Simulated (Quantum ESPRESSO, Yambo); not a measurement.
SrCl2 (Fm-3m), treated twice.

Symmetry: Fm-3m, No. 225, cubic system. The conventional cell has a = 6.977 Å, b = 6.977 Å, c = 6.977 Å, α = 90.00°, β = 90.00°, γ = 90.00°. Sr has 8 Cl at 3.02 Å nearest. Nearest to Cl lie 4 Sr at 3.02 Å. Farther neighbours and most contacts between anions are not listed.

```xyz
3
Lattice="0.0000 3.4883 3.4883 3.4883 0.0000 3.4883 3.4883 3.4884 0.0000" Properties=species:S:1:pos:R:3 pbc="T T T"
Sr    0.0000    0.0000    0.0000
Cl    1.7442    1.7442    1.7442
Cl    5.2325    5.2325    5.2325
```

The cell and positions come from the Crystallography Open Database and are kept as given unless a step says otherwise.

The first (Yambo, G0W0 on PBE, norm-conserving files, 4×4×4 mesh, 101 bands, screening to 95.2 eV, Godby-Needs plasmon pole) moved the gap on the mesh from 5.34 eV to 7.47 eV.

Question: What gap does the second give (Yambo, evGW0 on PBE, norm-conserving files, 4×4×4 mesh, 101 bands, screening to 95.2 eV, Godby-Needs plasmon pole, carried to self-consistency)?

7.74 eV, that is +0.27 eV from the first. Updating the levels in G widens the gap a little.

The many-body steps are scalar-relativistic: spin-orbit coupling is not in them.

Wall times in the study that this comes from, which may hold more runs than are used here (PBE, SrCl2, 3 atoms, cutoff 56 Ry), all on 4 MPI ranks of Arm Neoverse V1, shared host:

| program | run | k-mesh | bands | wall time |
| --- | --- | --- | --- | --- |
| Quantum ESPRESSO's pw.x | SCF | 6×6×6 | – | 7.4 s |
| Quantum ESPRESSO's pw.x | states at fixed density | 4×4×4 | 101 | 8.3 s |

Each time is that of one step. Some steps read the files of earlier runs, which need not all be listed here.

[Paths, hosts, dates, memory and timing lines, banners, echoed tables and standing remarks are left out of the program output.]

[Logs are printed without paths, hosts, clocks, repeated set-up lines and the standing remarks that a program may print on its own settings, such as how far it seeks lower states.]

[Runs of the session that timed out or met a known fault of the program may be left out.]

[Hosts, paths, dates, database ids (printed as entryN), source tags and the programs' standing remarks are cut or masked in the printed files.]

[This study's Quantum ESPRESSO runs used version 7.5.]
